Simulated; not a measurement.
# Charge state 0 of V_Ge in ThGeO4 (I4_1/amd), part 2 of 3

One charge state (0) of a vacancy in ThGeO4 (I4_1/amd), run in a cell of 48 host atoms with 1 Ge taken out.

Plane-wave PAW DFT, PBEsol and r2SCAN; relaxation and single points of a defect supercell.

So far: Starting point; Relaxing the atoms, PBEsol.

### Step 2. Relaxing the atoms, PBEsol (continued)

Level of this step: plane-wave PAW DFT, PBEsol; relaxation of all atoms of a defect supercell.

The steps of the relaxation:

```
step  energy less that of the first step (eV)  largest force component (eV/Å)
   1                                   0.0000                          2.2179
   2                                  -0.5509                          2.1626
   3                                  -1.3277                          0.5248
   4                                  -1.3879                          0.6760
   5                                  -1.4072                          0.6786
   6                                  -1.3968                          0.6906
   7                                  -1.4699                          0.1670
   8                                  -1.4777                          0.0772
   9                                  -1.4585                          0.4388
  10                                  -1.4790                          0.0248
  11                                  -1.4788                          0.0234
  12                                  -1.4792                          0.0122
```

Relaxation steps 6, 9, 11 were tried and not accepted.

The atoms that moved most (Å, from the sites as typed, ahead of the random displacement, the mean shift of all atoms taken out):

| atom | dx | dy | dz | length |
| --- | --- | --- | --- | --- |
| O29 | -0.008 | 0.012 | -0.197 | 0.197 |
| O18 | -0.009 | -0.012 | -0.195 | 0.196 |
| O33 | 0.063 | -0.001 | 0.155 | 0.167 |
| O46 | -0.055 | 0.001 | 0.151 | 0.161 |
| Th6 | -0.109 | 0.000 | 0.034 | 0.114 |
| Th8 | 0.101 | 0.000 | 0.033 | 0.106 |
| Th4 | 0.002 | -0.001 | -0.080 | 0.080 |
| Ge11 | 0.035 | 0.000 | 0.045 | 0.057 |

The largest force component ends at 0.0122 eV/Å, within the tolerance of 0.02 eV/Å. The energy fell by 1.48 eV, counted from the randomly displaced start.

Neighbours of the ideal centre at the end:

| atom | distance (Å) |
| --- | --- |
| O18 | 1.893 |
| O29 | 1.896 |
| O33 | 1.905 |
| O46 | 1.914 |
| Th4 | 3.182 |
| Th2 | 3.234 |
| O39 | 3.648 |
| O42 | 3.650 |
| O20 | 3.658 |
| O25 | 3.675 |

### Step 3. Levels and charges at this geometry

Defect states can disperse in a cell of this size, so the energy is taken again at a 2×2×2 shifted mesh, on the relaxed structure. This run also reports how far each state near the gap is spread, and the spin density at the nuclei.

The sampling is now a 2×2×2 shifted mesh.

q0_M2.point/input.yaml

```yaml
crystal:
  checkpoint: "../q0_M2.relax.run"
  host: checkpoint
basis:
  ecutwfc: 420
  xc_grid: 2
hamiltonian:
  xc: pbesol
kpoints:
  mp_grid: { grid: [2, 2, 2], shift: [0.5, 0.5, 0.5] }
magnetization:
  spin_polarized: true
  initial_magnetization: 2
  spin_locking: { lock_magnetization: hard }
scf:
  occupations: { method: fermi_dirac, width: 0.01 }
  max_iter: 60
output:
  forces: true
  eigenvalues: true
  charged_corrections:
    epsilon: [3.93, 3.93, 4.27]
    static_epsilon: [14.55, 14.55, 13.71]
    defect_position: [0.5, 0.5, 0.5]
  eigenstates: { localisation: true }
  populations: true
  efg: {}
  band_densities: [{ bands: [v1, v1] }, { bands: [c1, c1] }]
  write_density: true
  write_potential: true
  volumetric_format: npy
checkpoint:
  read: "../q0_M2.relax.run"
  write: "../q0_M2.point.run"
  compress: false
  write_wavefunctions: false
  write_every: 100000
```

Run with:

```bash
$ dft run input.yaml --threads 4 --pin off --max-ram 7536MiB --backend cpu --events-out ev --progress --plain --runs-dir out
```

Numbers of over 12 decimals in the logs are rounded to 6 here.

What it wrote:

```text
[...]
crystal.checkpoint: the structure is that of <dir>, a `relax` run, at its step 12: its result, under pbesol at a charge of 0 e; 47 atoms read, 0 with a starting moment; crystal.structure_sha256 for this input is
Th: projections on atomic orbitals take those of the free atom [Xe 4f14 5d10] 5f0 6s2 6p6 6d2 7s2, of charge +0.00 (hamiltonian.pseudopotentials.projection_atoms); [...]
Th: output.efg is read without spin–orbit coupling, which moves field gradients at and beside such atoms by some per cent and up to a factor of two; PAW files take it under magnetization.noncollinear and magnetization.spin_orbit
[...]
Crystal: 47 atoms, lattice volume = 684.155 Å³
Basis set: ecut = 420 eV, 13357 PW (Γ), exchange–correlation on 144×144×144 points (8 copies of the dense FFT grid, shifted against one another)
Bands: 241, of which v1, the nominal top of the filled ones, is band 193 counted from 1 (192 counted from 0)
Symmetry: 1 space group operations
[...]
k-points: 4 of 8 (time reversal used)
[...]
Stability of the state it starts from, as read at its close in the collinear treatment: not read negative (Ritz values of 1 − χ₀K, real part plus size of imaginary part, from 0.24 to 0.27, by its mixing steps under no symmetry); [...]
Starting moments: Σ|m| = 2 μB on 47 of 47 sites; this step starts from the density that it was given
[...]
iter 1 solved again at ethr=3.22e-5 eV; its pass at ethr=3.10e-3 eV (dr2=1.24e-1 eV) is discarded
[...]
SCF iter  31: F=-152212.350987 eV  HF=-152212.350978 eV  |F-HF|=8.58e-6  |Δ(HF+E_count)|=   3.27e-5  Δρ=6.11e-5 (↑6.11e-5 ↓5.02e-5)  dr2=1.95e-6  dr2_m=1.86e-5  M=2.000 μB ∫|m|=2.906 μB  ethr=8.55e-10  ⟨swp⟩=4.1  Hψ=6966  notcnv=0
[...]
iteration 31: the SCF's residuals had fallen too slowly under its mixing. It goes on by minimising its free energy, and can end on another state than longer mixing would; [...]
SCF iter  32: F=—  HF=-152212.351094 eV  |F-HF|=—  |Δ(HF+E_count)|=   1.16e-4  Δρ=5.75e-5 (↑5.75e-5 ↓5.41e-5)  dr2=1.61e-5  dr2_m=1.58e-5  M=2.000 μB ∫|m|=2.917 μB  ethr=5.06e-10  ⟨swp⟩=11.4  Hψ=14865  notcnv=0
[...]
SCF iter  39: F=-152212.351766 eV  HF=-152212.351766 eV  |F-HF|=6.40e-10  |Δ(HF+E_count)|=    0.00e0  Δρ=9.88e-7 (↑9.88e-7 ↓7.06e-7)  dr2=3.28e-9  dr2_m=3.41e-9  M=2.000 μB ∫|m|=3.039 μB  ethr=1.00e-12  ⟨swp⟩=6.0  Hψ=11675  notcnv=0
SCF 1 converged in 39 iterations: F = -152212.351766 eV  dr2 = 3.28e-9
[...]
SCF converged after 39 iterations
Stability not told: the SCF's own minimisation came to no verdict on its close, and a probe of this close did not settle it; the lowest value that the minimisation read is 9.1e-2 (residual 3.1e-2): no lower mode is shown, and none is ruled out
Magnetization: 2.0000 μB (194.0000 up, 192.0000 down)
Absolute magnetization: 3.0609 μB (∫|ρ↑−ρ↓|, with the PAW one-centre terms)
[...]
Per-site moments (μB) at R_I (Å): [(3.857604361556199e-5, 0.961362), (0.025238, 0.939923), (3.511988090896407e-5, 0.961484), [... 44 left out ...]
Free energy (F): -152212.351766 eV
[...]
Internal energy: -152212.348378 eV  (E = F + TS)
E sigma→0 (E₀):  -152212.350072 eV
Entropy (-TS):   -0.003388 eV (-0.072 meV/atom)
Fermi energy:    7.177495 (↑ 7.250196, ↓ 7.177202) eV
[...]
--- Forces (eV/Å), atoms counted from 1 ---
  atom   1  Th    -0.01549344    -0.01327716    -0.00955754
  atom   2  Th     0.05960319     0.01095140    -0.02947118
  [... 1 atom left out ...]
  atom   4  Th    -0.00947684     0.00379828    -0.02847713
  [... 13 atoms left out ...]
  atom  18  O     -0.00091463    -0.15579122    -0.09564139
  [... 1 atom left out ...]
  atom  20  O     -0.04496131    -0.00118042    -0.01535260
  [... 4 atoms left out ...]
  atom  25  O      0.03175080    -0.00120255    -0.04622371
  [... 3 atoms left out ...]
  atom  29  O     -0.00658173     0.14733739    -0.10330563
  [... 3 atoms left out ...]
  atom  33  O     -0.18670235     0.00745713     0.16963872
  [... 5 atoms left out ...]
  atom  39  O      0.00325218    -0.00337065     0.04319425
  [... 2 atoms left out ...]
  atom  42  O      0.00128215    -0.00094476     0.04709639
  [... 3 atoms left out ...]
  atom  46  O     -0.04340829    -0.00464064     0.02952910
  [... 1 atom left out ...]
  max |Σ_I F_I| component: 3.31e-5 eV/Å
--- PAW observables at the nuclei: V_zz in 10²¹ V/m², potentials from the cell's mean, atoms counted from 1 ---
  [... 2 lines on atoms farther from the defect left out ...]
  atom   2  Th V_zz =   -22.236631   η = 0.9194   by run symmetry: allowed
            electrostatic potential = -20414.522969 V   contact ρ = 31035309.264399 e/Å³   contact ρ_s (e/Å³): all electrons +4.477847, valence +3.877299
  [... 2 lines on atoms farther from the defect left out ...]
  atom   4  Th V_zz =   +10.676462   η = 0.4835   by run symmetry: allowed
[...]
atom  18  O  V_zz =    -9.291351   η = 0.6553   by run symmetry: allowed
[...]
atom  20  O  V_zz =    +7.434750   η = 0.7976   by run symmetry: allowed
[...]
atom  25  O  V_zz =    +7.135023   η = 0.9305   by run symmetry: allowed
[...]
atom  29  O  V_zz =    -9.509538   η = 0.6938   by run symmetry: allowed
[...]
atom  33  O  V_zz =   +10.384295   η = 0.4015   by run symmetry: allowed
[...]
atom  39  O  V_zz =    +8.218177   η = 0.2304   by run symmetry: allowed
[...]
atom  42  O  V_zz =    +8.250147   η = 0.2204   by run symmetry: allowed
[...]
atom  46  O  V_zz =   +13.057036   η = 0.1382   by run symmetry: allowed
[...]
--- Band table (eV; the first three rows and the last of 8) ---
[...]
[... further k-points left out ...]
--- Löwdin populations: 47 sites ---
  site symbol       q [e]    m [muB]
     0     Th     10.8178    -0.0019
     1     Th     10.8950    -0.0165
  [... 1 atom left out ...]
     3     Th     10.8588     0.0267
  [... 13 atoms left out ...]
    17      O      6.2901     0.7213
  [... 1 atom left out ...]
    19      O      6.5747     0.0168
  [... 4 atoms left out ...]
    24      O      6.5698     0.0727
  [... 3 atoms left out ...]
    28      O      6.2897     0.7220
  [... 3 atoms left out ...]
    32      O      6.3330    -0.0080
  [... 5 atoms left out ...]
    38      O      6.5903     0.0396
  [... 2 atoms left out ...]
    41      O      6.5911     0.0376
  [... 3 atoms left out ...]
    45      O      6.3367    -0.2547
  [... 1 atom left out ...]
  spilling = 0.003856 (of n_electrons = 386.000000)
--- Band densities, each state counted as filled ---
  window                                       electrons  max residual (eV)  cut levels
  bands: [v1, v1]                    1.000000 + 1.000000             3.0e-7           0
  bands: [c1, c1]                    1.000000 + 1.000000             2.7e-5           0
```

Wall time 28 min (4 threads of Arm Neoverse V1, shared host); peak memory 5.5 GiB; 1.8 h of CPU time.

Under PBEsol at a 2×2×2 shifted mesh the largest force component on this structure is 0.24 eV/Å, so it isn't at rest in these settings.

States next to the filling edge at the first k-point, on the run's own zero (eigenstates.tsv). The participation number counts the atoms that a state is spread over, of 47; bands count from 0.

```csv
spin,band,energy (eV),occupation,participation,largest share on,share
down,186,6.902,1.00,28.1,O31,0.06
down,187,6.985,1.00,24.2,O46,0.08
down,188,7.035,1.00,20.1,O30,0.09
down,189,7.065,1.00,19.8,O18,0.11
down,190,7.098,1.00,9.8,O29,0.21
down,191,7.126,0.99,17.1,O29,0.13
down,192,7.219,0.01,11.7,O33,0.23
down,193,7.345,0.00,6.1,O29,0.30
down,194,7.610,0.00,4.3,O18,0.34
down,195,11.538,0.00,42.6,Ge13,0.04
down,196,12.159,0.00,26.8,Ge13,0.08
up,188,6.864,1.00,19.9,O33,0.13
up,189,6.910,1.00,22.8,O40,0.08
up,190,6.970,1.00,16.8,O32,0.11
up,191,7.005,1.00,15.9,O33,0.15
up,192,7.046,1.00,8.7,O46,0.28
up,193,7.091,1.00,15.1,O46,0.18
up,194,7.378,0.00,5.4,O46,0.35
up,195,11.521,0.00,42.5,Ge13,0.04
up,196,12.143,0.00,26.9,Ge13,0.08
up,197,12.274,0.00,18.0,Th3,0.13
up,198,12.377,0.00,20.6,Th3,0.11
```

Löwdin populations of the atoms near the centre, and their excess over far atoms of the same element, which can also hold differences between inequivalent host sites (the log counts sites from 0):

| atom | distance from the centre (Å) | electrons | excess |
| --- | --- | --- | --- |
| O18 | 1.89 | 6.290 | -0.312 |
| O29 | 1.90 | 6.290 | -0.312 |
| O33 | 1.90 | 6.333 | -0.269 |
| O46 | 1.91 | 6.337 | -0.265 |
| Th4 | 3.18 | 10.859 | 0.028 |
| Th2 | 3.23 | 10.895 | 0.064 |
| O39 | 3.65 | 6.590 | -0.012 |
| O42 | 3.65 | 6.591 | -0.011 |

The largest moments in the atoms' spheres: O29 0.67, O18 0.67, O46 -0.24, O44 0.08, O25 0.06, O31 0.06 μB.

Isotropic hyperfine couplings from the contact spin densities (Fermi contact term with core polarisation, no dipolar part), the largest:

| atom | isotope | distance from the centre (Å) | contact spin density (e/Å³) | A (MHz) |
| --- | --- | --- | --- | --- |
| Th2 | 229Th | 3.23 | 4.48 | 47.8 |
| Th8 | 229Th | 3.90 | -4.21 | -44.9 |
| Th4 | 229Th | 3.18 | 1.52 | 16.3 |
| Th7 | 229Th | 3.94 | 1.50 | 16.1 |
| O29 | 17O | 1.90 | 0.354 | -15.9 |
| O18 | 17O | 1.89 | 0.354 | -15.9 |
| Th5 | 229Th | 3.94 | 1.45 | 15.5 |
| Th6 | 229Th | 3.87 | -1.31 | -14.0 |
| O40 | 17O | 4.42 | 0.175 | -7.9 |
| O37 | 17O | 4.42 | 0.172 | -7.7 |

Spin density in the bc plane at fractional x = 0.500, through the centre, with atoms of Th and O within 0.45 Å of it.

Ten even steps from '_' (-2.06 × 1e-1 e/Å³) to '@' (7.88 × 1e-1 e/Å³), each cell a mean:
```
::::::::::::::::::::::::::::::::::::::::::::::::::::::
::::::::::::::::::::::::::::::::::::::::::::::::::::::
::::::::::::::::::::::::::::::::::::::::::::::::::::::
::::::::::::::::::::::::::::::::::::::::::::::::::::::
::::::::::::::::::::::::::::::::::::::::::::::::::::::
::::::::::::====::::::::::::::::::::::::::::::::::::::
::::::::::::==@@##--::::::::::::::::::::::::::::::::::
::::::::::::::==@@@@--::::::::::::::::::::::::::::::::
::::::::::::::::++%%==::::::::::::::::::::::::::::::::
::::::::::::::::::--::::::::::::::::::::::::::::::::::
::::::::::::::::::::::::::::::......::::..::::::::::::
::::::::::::::::::::::::::::::::..____..__..::::::::::
::::::::::::::::::::::::::::::::....__..__....::::::::
::::::::::::::::::::::::::::::::::::..::::....::::::::
::::::::::::::::::::::::::::::::::::::::::::::::::::::
::::::::::::::::::::::::::::::::::::::::::::::::::::::
::::::::::::::::::::::::::::::::::::::::::::::::::::::
::::::::::::::::::::::::::::::::::::::::::::::::::::::
::::::::::::::::::::::::::::::::::::::::::::::::::::::
::::::::::::::::::::::::::::::::::::::::::::::::::::::
::::::::::::::::::::::::::::::::::::::::::::::::::::::
::::::::::::::::::::::::::::::::::::::::::::::::::::::
::::::::::::::::::::::::::::::::::::::::::::::::::::::
::::::::::::::::::::::::::::::::::::::::::::::::::::::
```
Columns run along b (9.7 Å), rows up along c (10.2 Å). Atoms in or near the plane, at fractional coordinates: Th at (0.50, 0.00), O at (0.30, 0.69), O at (0.12, 0.56), O at (0.70, 0.49).

Electrostatic potential energy in the bc plane at fractional x = 0.500, through the centre, with atoms of Th and O within 0.45 Å of it. With pseudopotentials it is smooth inside the atoms' cores, unlike the true potential.

Ten even steps from '0' (-37 eV) to '9' (16 eV), each cell a mean:
```
876557888873000016899998888
876435789987410016899999999
987544678998764347899999999
998766678999988778888999999
999887788999999988875799999
999998657999999999985489999
999999401599999999987679999
999999720179999999887778899
999999973269999999886556789
976899999899999998886433578
862379999999999984357533468
884248999999999993004765567
887668999999999997201787778
888777899999999999855898888
998877889999999999999999999
999888889999999999999999999
999999999999999999999999999
999999999999999999999999999
999999999999999999999988999
999999999888899999998863589
999999998876678999998763259
999987788751125789998776458
888885468740000478999877788
877777558850000047999988888
```
Columns run along b (9.7 Å; values clipped at the 3rd and 97th percentile), rows up along c (10.2 Å). Atoms in or near the plane, at fractional coordinates: Th at (0.50, 0.00), O at (0.30, 0.69), O at (0.12, 0.56), O at (0.70, 0.49).

Valence density in the bc plane at fractional x = 0.500, through the centre, with atoms of Th and O within 0.45 Å of it. It is the smooth field of the valence electrons, not physical close to the nuclei.

Ten steps, logarithmic in the rise over the least value, from '0' (0.0 e/Å³) to '9' (6.3 e/Å³), each cell a mean:
```
334554454335665664211101223
345555432223566664211000123
344555431111245554332100012
233344431000112333455320001
111234443100001112467642000
000124676310000001357753100
000024799741000000135654200
111113699962000000123443211
333211368863100112224554322
456531124542100234444565432
468863111121000257875556543
357875200000000148997545543
335665310000000026898633443
323444310000000012577532233
322233211000000000234321123
221112221100000000011111011
010001222210000000000111000
000000123321000000001222100
000000123332100000012355421
100111112333211111112467752
211233322244432222222467874
311356643356665333332346765
322357764456666533332234454
333345765456656653222122333
```
Columns run along b (9.7 Å), rows up along c (10.2 Å). Atoms in or near the plane, at fractional coordinates: Th at (0.50, 0.00), O at (0.30, 0.69), O at (0.12, 0.56), O at (0.70, 0.49).

(Part 2 of 3 ends here.)

[Logs are printed without paths, hosts, clocks, repeated set-up lines and the standing remarks that a program may print on its own settings, such as how far it seeks lower states.]

[Hosts, paths, dates, database ids (printed as entryN), source tags and the programs' standing remarks are cut or masked in the printed files.]

[A defect's name tells the site on which it was built; relaxed atoms can leave that site.]

[For some hosts the program warned that the k-mesh of the response run may be too coarse for force constants and the static dielectric constant; such warnings are not shown here.]
